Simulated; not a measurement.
## ZrO2 (Pca2_1):Te_O, thermodynamic levels from a 96-atom cell

Charge states of Te_O in ZrO2 (Pca2_1), set against the band edges. Model: a cell of 96 host atoms with 1 O taken out and 1 Te put in.

Program: an electronic-structure code. Level of theory: place-levels on PBEsol runs: charge-transition levels and formation energies with image-charge correction and potential alignment at the atomic sites; PAW set soft_1. Results are calculated unless marked as measured.

### Step 1. Set-up

The cell holds 96 atoms: 32 Zr, 63 O and 1 Te. Cell: a = 10.514 Å, b = 11.386 Å, c = 10.141 Å, α = 90.0°, β = 90.0°, γ = 62.5°. It derives from ZrO2 (space group Pca2_1). Nearest the centre at fractional (0.269, 0.731, 0.500): Te48 at 0.00 Å, Zr4 at 2.13 Å, Zr32 at 2.13 Å, Zr29 at 2.24 Å, Zr1 at 2.25 Å, O41 at 2.53 Å, O9 at 2.54 Å, O33 at 2.54 Å.

Known beforehand: the electronic dielectric constant, (5.41, 5.73, 5.43), and the static one, (22.67, 29.02, 27.41), from a response run on this crystal (DFPT, PBEsol) at that run's own cell.

The cell's shortest repeat is 10.1 Å.

### Step 2. The runs of each charge state

A transition level is the Fermi level at which two charge states cost the same, so each charge needs its own total energy, at its own relaxed structure.

Each atom starts 0.05 Å or so off its site in a random direction. Forces are taken at one point at (¼, ¼, ¼). The cell holds 1 electron more than the neutral one, with a uniform background that keeps it neutral on the whole. The electron count is odd, so at least one spin is unpaired; this run locks the moment at 1 μB.

The sampling was tested on the host first: at the k-points planned (1x1x1 shifted 0.25 0.25 0.25) its energy lies 0.000 eV an atom from the dense-mesh value, under the bound of 0.02 eV set for this test; that bounds the host's error, not the defect's.

One state's input; the others differ in charge, spin, start and seed, and in occupations where the table says so.

Input file qm1_M1.relax/input.yaml:

```yaml
crystal:
  lattice:
    - [10.51374464, 0.0, 0.0]
    - [5.25687232, 10.1001496, 0.0]
    - [0.0, 0.0, 10.14110943]
  atoms:
    - { symbol: Zr, position: [0.08243083, 0.86641349, 0.37366261] }
    - { symbol: Zr, position: [0.33243083, 0.36641349, 0.37366261] }
[... 1 atom line left out ...]
    - { symbol: Zr, position: [0.44884432, 0.63358651, 0.37366261] }
[... 4 atom lines left out ...]
    - { symbol: O, position: [0.2504575, 0.73094175, 0.25003859] }
[... 1 atom line left out ...]
    - { symbol: O, position: [0.20105873, 0.96502243, 0.30429929] }
    - { symbol: O, position: [0.45105873, 0.46502243, 0.30429929] }
    - { symbol: O, position: [0.16608115, 0.53497757, 0.30429929] }
[... 2 atom lines left out ...]
    - { symbol: O, position: [0.48139925, 0.76905825, 0.25003859] }
[... 12 atom lines left out ...]
    - { symbol: Zr, position: [0.16756917, 0.63358651, 0.62366261] }
[... 2 atom lines left out ...]
    - { symbol: Zr, position: [0.30115568, 0.86641349, 0.62366261] }
    - { symbol: O, position: [0.2504575, 0.73094175, 0.75003859] }
[... 6 atom lines left out ...]
    - { symbol: O, position: [0.48139925, 0.76905825, 0.75003859] }
    - { symbol: O, position: [0.08391885, 0.96502243, 0.55429929] }
    - { symbol: O, position: [0.33391885, 0.46502243, 0.55429929] }
    - { symbol: O, position: [-0.0004575, 0.76905825, 0.50003859] }
[... 2 atom lines left out ...]
    - { symbol: O, position: [0.29894127, 0.03497757, 0.55429929] }
[... 1 atom line left out ...]
    - { symbol: Te, position: [0.26860075, 0.73094175, 0.50003859] }
[... 15 atom lines left out ...]
    - { symbol: O, position: [0.98139925, 0.76905825, 0.25003859] }
[... 23 atom lines left out ...]
    - { symbol: O, position: [0.98139925, 0.76905825, 0.75003859] }
[... 2 atom lines left out ...]
    - { symbol: O, position: [0.4995425, 0.76905825, 0.50003859] }
[... 1 atom line left out ...]
    - { symbol: O, position: [0.54894127, 0.53497757, 0.55429929] }
[... 2 atom lines left out ...]
    - { symbol: O, position: [0.76860075, 0.73094175, 0.50003859] }
  host:
    repeats: [2, 1, 2]
    atoms:
      - { symbol: Zr, position: [0.16486166, 0.86641349, 0.74732522] }
      - { symbol: Zr, position: [0.66486166, 0.36641349, 0.74732522] }
      # ... 22 more atoms of the perfect host
total_charge: -1
basis:
  ecutwfc: 420
  xc_grid: 2
hamiltonian:
  xc: pbesol
  pseudopotentials: { kind: paw, paw: { folder: soft_1 }, xc_functional: pbe }
kpoints:
  mp_grid: { grid: [1, 1, 1], shift: [0.25, 0.25, 0.25] }
magnetization:
  spin_polarized: true
  initial_magnetization: 1
  spin_locking: { lock_magnetization: hard }
scf:
  occupations: { method: fixed }
  max_iter: 100
output:
  forces: true
  charged_corrections:
    epsilon: [5.41, 5.73, 5.43]
    static_epsilon: [22.67, 29.02, 27.41]
    defect_position: [0.268601, 0.730942, 0.500039]
relax:
  f_tol: 0.02
  max_steps: 80
  random_displacement: { amplitude: 0.05, seed: 4943 }
checkpoint:
  write: "../qm1_M1.relax.run"
  compress: false
  write_wavefunctions: true
  write_every: 100000
```

Launch:

```bash
$ dft run input.yaml --threads 8 --pin off --max-ram 22609MiB --backend cpu --events-out ev --progress --plain --runs-dir out
```

Defect states can disperse in a cell of this size, so the energy is taken again at a 2×2×2 shifted mesh, on the relaxed structure.

The run of this state that the levels use, under PBEsol:

Input file qm1_M1.point/input.yaml:

```yaml
crystal:
  checkpoint: "../qm1_M1.relax.run"
  host: checkpoint
total_charge: -1
basis:
  ecutwfc: 420
  xc_grid: 2
hamiltonian:
  xc: pbesol
  pseudopotentials: { kind: paw, paw: { folder: soft_1 }, xc_functional: pbe }
kpoints:
  mp_grid: { grid: [2, 2, 2], shift: [0.5, 0.5, 0.5] }
magnetization:
  spin_polarized: true
  initial_magnetization: 1
  spin_locking: { lock_magnetization: hard }
scf:
  occupations: { method: fermi_dirac, width: 0.01 }
  max_iter: 100
output:
  forces: true
  eigenvalues: true
  charged_corrections:
    epsilon: [5.41, 5.73, 5.43]
    static_epsilon: [22.67, 29.02, 27.41]
    defect_position: [0.268601, 0.730942, 0.500039]
  eigenstates: { localisation: true }
  populations: true
  efg: {}
  band_densities: [{ bands: [v1, v1] }, { bands: [c1, c1] }]
  write_density: true
  write_potential: true
  volumetric_format: npy
checkpoint:
  read: "../qm1_M1.relax.run"
  write: "../qm1_M1.point.run"
  compress: false
  write_wavefunctions: false
  write_every: 100000
```

Relaxations under PBEsol at one point at (¼, ¼, ¼); times on 8 threads of Arm Neoverse V2, shared host:

```csv
charge,moment (μB),occupations,outcome,steps,largest displacement against the far atoms (Å),time
−1,1,fixed,converged,13,0.82,7.3 min
0,0,fixed,converged,13,0.85,3.8 min
+1,1,fixed,converged,11,0.71,7.1 min
```

Single points under PBEsol at a 2×2×2 shifted mesh; times on 8 threads of Arm Neoverse V2, shared host:

```
charge  moment (μB)  occupations    outcome     time
    −1            1  fermi-dirac  converged    5 min
     0            0  fermi-dirac  converged  1.9 min
    +1            1  fermi-dirac  converged  5.8 min
```

Distances (Å) from Te48 to the nearest atoms after relaxation with PBEsol:

```csv
charge,moment (μB),1.,2.,3.,4.,5.,6.
−1,1,O 2.54,Zr 2.59,Zr 2.63,O 2.64,Zr 2.73,O 2.83
0,0,O 2.55,Zr 2.60,Zr 2.62,O 2.64,Zr 2.72,O 2.78
+1,1,O 2.40,O 2.57,Zr 2.58,O 2.63,Zr 2.64,Zr 2.70
```

### Step 3. Levels against the band edges, PBEsol

A charged cell interacts with its images and the background, and its potential has another zero than the host's. place-levels removes the first by a point-charge model, screened by the static dielectric constant since the ions have relaxed around the charge, and the second by comparing potentials at atoms far from the defect.

The host is a run of the defect-free crystal in the same cutoffs, grids and k-points, so that basis and sampling errors cancel in part in the differences. Its band edges come from a run of the primitive cell that searches the zone for them. The host is run in a cell of 24 atoms on a matching mesh. Chemical potentials are energies per atom of O (O2 molecule) and Te (trigonal tellurium), run with the same functional and cutoff.

Input file levels.point.yaml:

```yaml
host:
  run: host.point.run
  levels_from: { run: edges.point.run }
states: [qm1_M1.point.run, q0.point.run, qp1_M1.point.run]
geometry_from:
  qm1_M1.point.run: qm1_M1.relax.run
  q0.point.run: q0.relax.run
  qp1_M1.point.run: qp1_M1.relax.run
  host.point.run: host.relax.run
chemical_potentials:
  O:
    energy: -558.291301
    dataset: <sha256 of the dataset>
  Te:
    energy: -6901.600714
    dataset: <sha256 of the dataset>
epsilon: [5.41, 5.73, 5.43]
static_epsilon: [22.67, 29.02, 27.41]
vertical:
  - { from: qm1_M1.point.run, to: qm1_M1.point_neutral.run }
  - { from: qp1_M1.point.run, to: qp1_M1.point_neutral.run }
```

Launch:

```bash
$ dft place-levels levels.point.yaml -- --threads 8 --pin off --max-ram 22609MiB
```

Numbers of over 12 decimals in the logs are rounded to 6 here.

Log:

```text
[... repeated set-up lines and file paths are left out, and long positions are rounded to six places ...]
(+1/0) 1.780 eV above the valence edge, 2.083 eV under the conduction edge
(0/-1) 3.571 eV above the valence edge, 0.291 eV under the conduction edge
formation energy of charge +1: +8.570 eV with the Fermi level at the valence edge
formation energy of charge 0: +10.350 eV with the Fermi level at the valence edge
formation energy of charge -1: +13.921 eV with the Fermi level at the valence edge
vertical -1 to 0: no energy, since no alignment is typed
  the change from vertical[0].from (qm1_M1.point.run) to vertical[0].to (qm1_M1.point_neutral.run): by its potential at epsilon [5.41, 5.73, 5.43] it stands at 0.236 0.075 0.744, with an rms radius of about 3.0 Å (1.4 2.0 1.8 Å across the planes of the cell's [...]
vertical +1 to 0: no energy, since no alignment is typed
  the change from vertical[1].from (qp1_M1.point.run) to vertical[1].to (qp1_M1.point_neutral.run): by its potential at epsilon [5.41, 5.73, 5.43] it stands at 0.329 0.684 0.530, with an rms radius of about 2.9 Å (2.0 1.7 1.1 Å across the planes of the cell's [...]
  edges by pbesol of host.levels_from (edges.point.run), its mesh sampled to repeats of 26.28 Å (the valence edge +0.123 eV and the conduction edge -0.031 eV from those of the host's own run), gap 3.863 eV; the host is sampled to repeats of 22.77 Å
  the defect's cells are sampled to repeats of 22.77 Å, like sampling
  charge +1: -174529.9348 eV with its correction of +0.328 eV, at epsilon [22.67, 29.02, 27.41], aligned at sites: +0.2518 eV, mean over 52 atomic sites at or beyond 5.07 Å from the defect at [0.2686, 0.7309, 0.5000], with +0.000000 for the charge's moments [...]
  charge 0: +0.000 eV for its dipole among its images, +0.000 omitted
  charge -1: -174502.2986 eV with its correction of -0.243 eV, at epsilon [22.67, 29.02, 27.41], aligned at sites: +0.3197 eV, mean over 52 atomic sites at or beyond 5.07 Å from the defect at [0.2686, 0.7309, 0.5000], with +0.000000 for the charge's moments [...]
  of states[2] (qp1_M1.point.run): it parts from the run at its places by a charge that spreads by about 2 Å along one vector (1.6 Å or more is wide), by its potential at epsilon [5.41, 5.73, 5.43], taken for that of held ions (one typed too small widens it), [...]
  of states[1] (q0.point.run): its displacements don't fall off away from the defect: farther atoms stand 0.098 Å off the host's places. [...]
  of states[0] (qm1_M1.point.run): it parts from the run at its places by a charge that spreads by about 2 Å along one vector (1.7 Å or more is wide), by its potential at epsilon [5.41, 5.73, 5.43], taken for that of held ions (one typed too small widens it), [...]
  of vertical[0].from (qm1_M1.point.run): its displacements don't fall off away from the defect: farther atoms stand 0.091 Å off the host's places. [...]
  of vertical[0].to (qm1_M1.point_neutral.run): its displacements don't fall off away from the defect: farther atoms stand 0.091 Å off the host's places. [...]
  of vertical[1].from (qp1_M1.point.run): its displacements don't fall off away from the defect: farther atoms stand 0.078 Å off the host's places. [...]
  of vertical[1].to (qp1_M1.point_neutral.run): its displacements don't fall off away from the defect: farther atoms stand 0.078 Å off the host's places. [...]
```

Elapsed: 0.39 s, on 8 threads of Arm Neoverse V2, shared host.

Under PBEsol the gap is 3.86 eV, (+1/0) 1.78, (0/−1) 3.57 eV.

Levels between the charges placed, in eV above the valence top:

```
        gap (eV)  (+1/0)  (0/−1)
PBEsol      3.86    1.78    3.57
```

Corrections by state:

| charge | moment (μB) | image terms and alignment (eV) | band filling (eV) | ε used | over the lowest of its charge, as the program ranks them, band filling apart (eV) |
| --- | --- | --- | --- | --- | --- |
| +1 | 1.0 | 0.328 | - | principal values (22.67, 27.41, 29.02) | 0.000 |
| 0 | 0.0 | 0.000 | - | - | 0.000 |
| −1 | 1.0 | -0.243 | - | principal values (22.67, 27.41, 29.02) | 0.000 |

The charged structures listed were also run neutral, and place-levels reads from each pair, by the potential or the spins, how wide the charge is by which they differ; that can be the carrier of either run.

```csv
charge,rms radius (Å),spread where it is widest against the cell (Å),wide from (Å),reading
+1,2.9,2.03,1.62,wide
−1,3.0,1.99,1.75,wide
```

The neutral runs of these pairs need not share the spin of the lowest neutral state, and very wide values only mean spread over the cell.

From the program's caveats on the states, each cut to its opening words:

- charge +1 (1 μB): it parts from the run at its places by a charge that spreads by about 2 Å along one vector (1.6 Å or more is wide), by its potential at epsilon [5.41, 5.73, [...]
- charge +1 (1 μB): its displacements don't fall off away from the defect: farther atoms stand 0.078 Å off the host's places
- charge 0: its displacements don't fall off away from the defect: farther atoms stand 0.098 Å off the host's places
- charge −1 (1 μB): it parts from the run at its places by a charge that spreads by about 2 Å along one vector (1.7 Å or more is wide), by its potential at epsilon [5.41, 5.73, [...]
- charge −1 (1 μB): its displacements don't fall off away from the defect: farther atoms stand 0.091 Å off the host's places

Chemical potentials of the elements' reference phases, run alike. Formation energies (elemental references), with the Fermi level at the valence top and at the conduction bottom (gap 3.86 eV):

| charge | at valence top (eV) | at conduction bottom (eV) | correction included (eV) |
| --- | --- | --- | --- |
| +1 | 8.57 | 12.43 | 0.33 |
| 0 | 10.35 | 10.35 | 0.00 |
| −1 | 13.92 | 10.06 | -0.24 |

(Fermi level (eV), lowest formation energy (eV)): (0.00, 8.57), (0.35, 8.92), (0.70, 9.27), (1.05, 9.62), (1.40, 9.97), (1.75, 10.32), (2.11, 10.35), (2.46, 10.35), (2.81, 10.35), (3.16, 10.35), (3.51, 10.35), (3.86, 10.06)

### Step 4. Effect of the sampling

The relaxations' own energies give the levels at their sampling, for comparison.

Input file levels.relax_mesh.yaml:

```yaml
host:
  run: host.relax.run
  levels_from: { run: edges.relax.run }
states: [qm1_M1.relax.run, q0.relax.run, qp1_M1.relax.run]
chemical_potentials:
  O:
    energy: -558.291301
    dataset: <sha256 of the dataset>
  Te:
    energy: -6901.600714
    dataset: <sha256 of the dataset>
```

Launch:

```bash
$ dft place-levels levels.relax_mesh.yaml -- --threads 8 --pin off --max-ram 22609MiB
```

Log:

```text
(+1/0) 1.778 eV above the valence edge, 2.084 eV under the conduction edge
(0/-1) 3.576 eV above the valence edge, 0.287 eV under the conduction edge
formation energy of charge +1: +8.561 eV with the Fermi level at the valence edge
formation energy of charge 0: +10.339 eV with the Fermi level at the valence edge
formation energy of charge -1: +13.915 eV with the Fermi level at the valence edge
  edges by pbesol of host.levels_from (edges.relax.run), its mesh sampled to repeats of 26.28 Å (the valence edge +0.122 eV and the conduction edge -0.041 eV from those of the host's own run), gap 3.863 eV; the host is sampled to repeats of 11.39 Å
[... the lines on each state left out ...]
```

It took 0.14 s on 8 threads.

Levels between neighbouring charges, in eV above the valence top:

```csv
,gap (eV),(+1/0),(0/−1)
"one point at (¼, ¼, ¼)",3.86,1.78,3.58
a 2×2×2 shifted mesh,3.86,1.78,3.57
```

Going from one point at (¼, ¼, ¼) to a 2×2×2 shifted mesh moves the levels that carry no band-filling term by up to 0.00 eV and formation energies against the elements by up to 0.01 eV.

### Step 5. Levels against the band edges, r2SCAN

r2SCAN on the same structure is run to see how far the result rests on the functional, though not on the errors that semilocal functionals share; the sampling changes too, to one point at (¼, ¼, ¼), so differences hold both changes.

Input file qm1_M1.r2scan/input.yaml:

```yaml
crystal:
  checkpoint: "../qm1_M1.relax.run"
  host: checkpoint
total_charge: -1
basis:
  ecutwfc: 500
  xc_grid: 2
hamiltonian:
  xc: r2scan
  pseudopotentials: { kind: paw, paw: { folder: soft_1 } }
kpoints:
  mp_grid: { grid: [1, 1, 1], shift: [0.25, 0.25, 0.25] }
magnetization:
  spin_polarized: true
  initial_magnetization: 1
  spin_locking: { lock_magnetization: hard }
scf:
  occupations: { method: fermi_dirac, width: 0.01 }
  max_iter: 100
output:
  forces: true
  eigenvalues: true
  charged_corrections:
    epsilon: [5.41, 5.73, 5.43]
    static_epsilon: [22.67, 29.02, 27.41]
    defect_position: [0.268601, 0.730942, 0.500039]
checkpoint:
  write: "../qm1_M1.r2scan.run"
  compress: false
  write_wavefunctions: false
  write_every: 100000
```

It took 2 min on 8 threads; peak memory 6.4 GiB; 16 min of CPU time.

Input file levels.r2scan.yaml:

```yaml
host:
  run: host.r2scan.run
  levels_from: { run: edges.r2scan.run }
states: [qm1_M1.r2scan.run, q0.r2scan.run, qp1_M1.r2scan.run]
geometry_from:
  qm1_M1.r2scan.run: qm1_M1.relax.run
  q0.r2scan.run: q0.relax.run
  qp1_M1.r2scan.run: qp1_M1.relax.run
  host.r2scan.run: host.relax.run
chemical_potentials:
  O:
    energy: -565.989614
    dataset: <sha256 of the dataset>
  Te:
    energy: -6994.903559
    dataset: <sha256 of the dataset>
```

Launch:

```bash
$ dft place-levels levels.r2scan.yaml -- --threads 8 --pin off --max-ram 22609MiB
```

Log:

```text
(+1/0) 2.073 eV above the valence edge, 2.367 eV under the conduction edge
(0/-1) 4.007 eV above the valence edge, 0.432 eV under the conduction edge
formation energy of charge +1: +9.460 eV with the Fermi level at the valence edge
formation energy of charge 0: +11.533 eV with the Fermi level at the valence edge
formation energy of charge -1: +15.540 eV with the Fermi level at the valence edge
  edges by r2scan of host.levels_from (edges.r2scan.run), its mesh sampled to repeats of 26.28 Å (the valence edge +0.119 eV and the conduction edge -0.039 eV from those of the host's own run), gap 4.440 eV; the host is sampled to repeats of 11.39 Å
[... the lines on each state left out ...]
```

It took 0.23 s on 8 threads.

Under r2SCAN the gap is 4.44 eV, (+1/0) 2.07, (0/−1) 4.01 eV.

### Step 6. The ladder

Levels between neighbouring charges, in eV above each run's own valence top:

```
                                        gap (eV)  (+1/0)  (0/−1)  CPU time a state at this stage (restarts are quicker than cold starts)
            PBEsol, 2×2×2 shifted mesh      3.86    1.78    3.57                                                                  31 min
r2SCAN on PBEsol structures, (¼, ¼, ¼)      4.44    2.07    4.01                                                                  12 min
```

### Step 7. Outcome

| Quantity | Value |
| --- | --- |
| gap of the host | 3.86 eV (PBEsol) |
| level (plus 1/0) | 1.78 eV above the valence top |
| level (0/minus 1) | 3.57 eV above the valence top |
| lowest of the charges placed, just above the valence top (0.02 eV) | +1 |
| lowest of the charges placed, just below the conduction bottom (0.02 eV) | −1 |
| lowest formation energy at mid-gap of the charges run, elemental references | 10.35 eV |

Of the charges placed (−1, 0 and +1), the lowest changes at 1.78 eV (+1/0) and 3.57 eV (0/−1) above the valence top, in a gap of 3.86 eV. Charges above +1 and below −1 were not placed, so these runs say nothing of levels that involve them. States placed: +1 at 1 μB; 0 at 0 μB; −1 at 1 μB. Other spin states or structures, where not listed, weren't placed. Te is taken at its element; compounds, which aren't counted here, bound the chemical potentials and would shift these formation energies. Going from one point at (¼, ¼, ¼) to a 2×2×2 shifted mesh moves the levels that carry no band-filling term by up to 0.00 eV and formation energies against the elements by up to 0.01 eV. Keep in mind: PBEsol makes the gap too small and tends to spread out bound carriers; where a gas molecule sets a chemical potential or the host's formation energy, its binding is uncorrected; spin–orbit coupling, which can matter with heavy atoms, is left out.

[Logs are printed without paths, hosts, clocks, repeated set-up lines and the standing remarks that a program may print on its own settings, such as how far it seeks lower states.]

[Hosts, paths, dates, database ids (printed as entryN), source tags and the programs' standing remarks are cut or masked in the printed files.]

[Where a table of states has a column of steps, it counts the stored structures, which are thinned; the runs took as many ionic steps or more.]

[A defect's name tells the site on which it was built; relaxed atoms can leave that site.]

[For some hosts the program warned that the k-mesh of the response run may be too coarse for force constants and the static dielectric constant; such warnings are not shown here.]
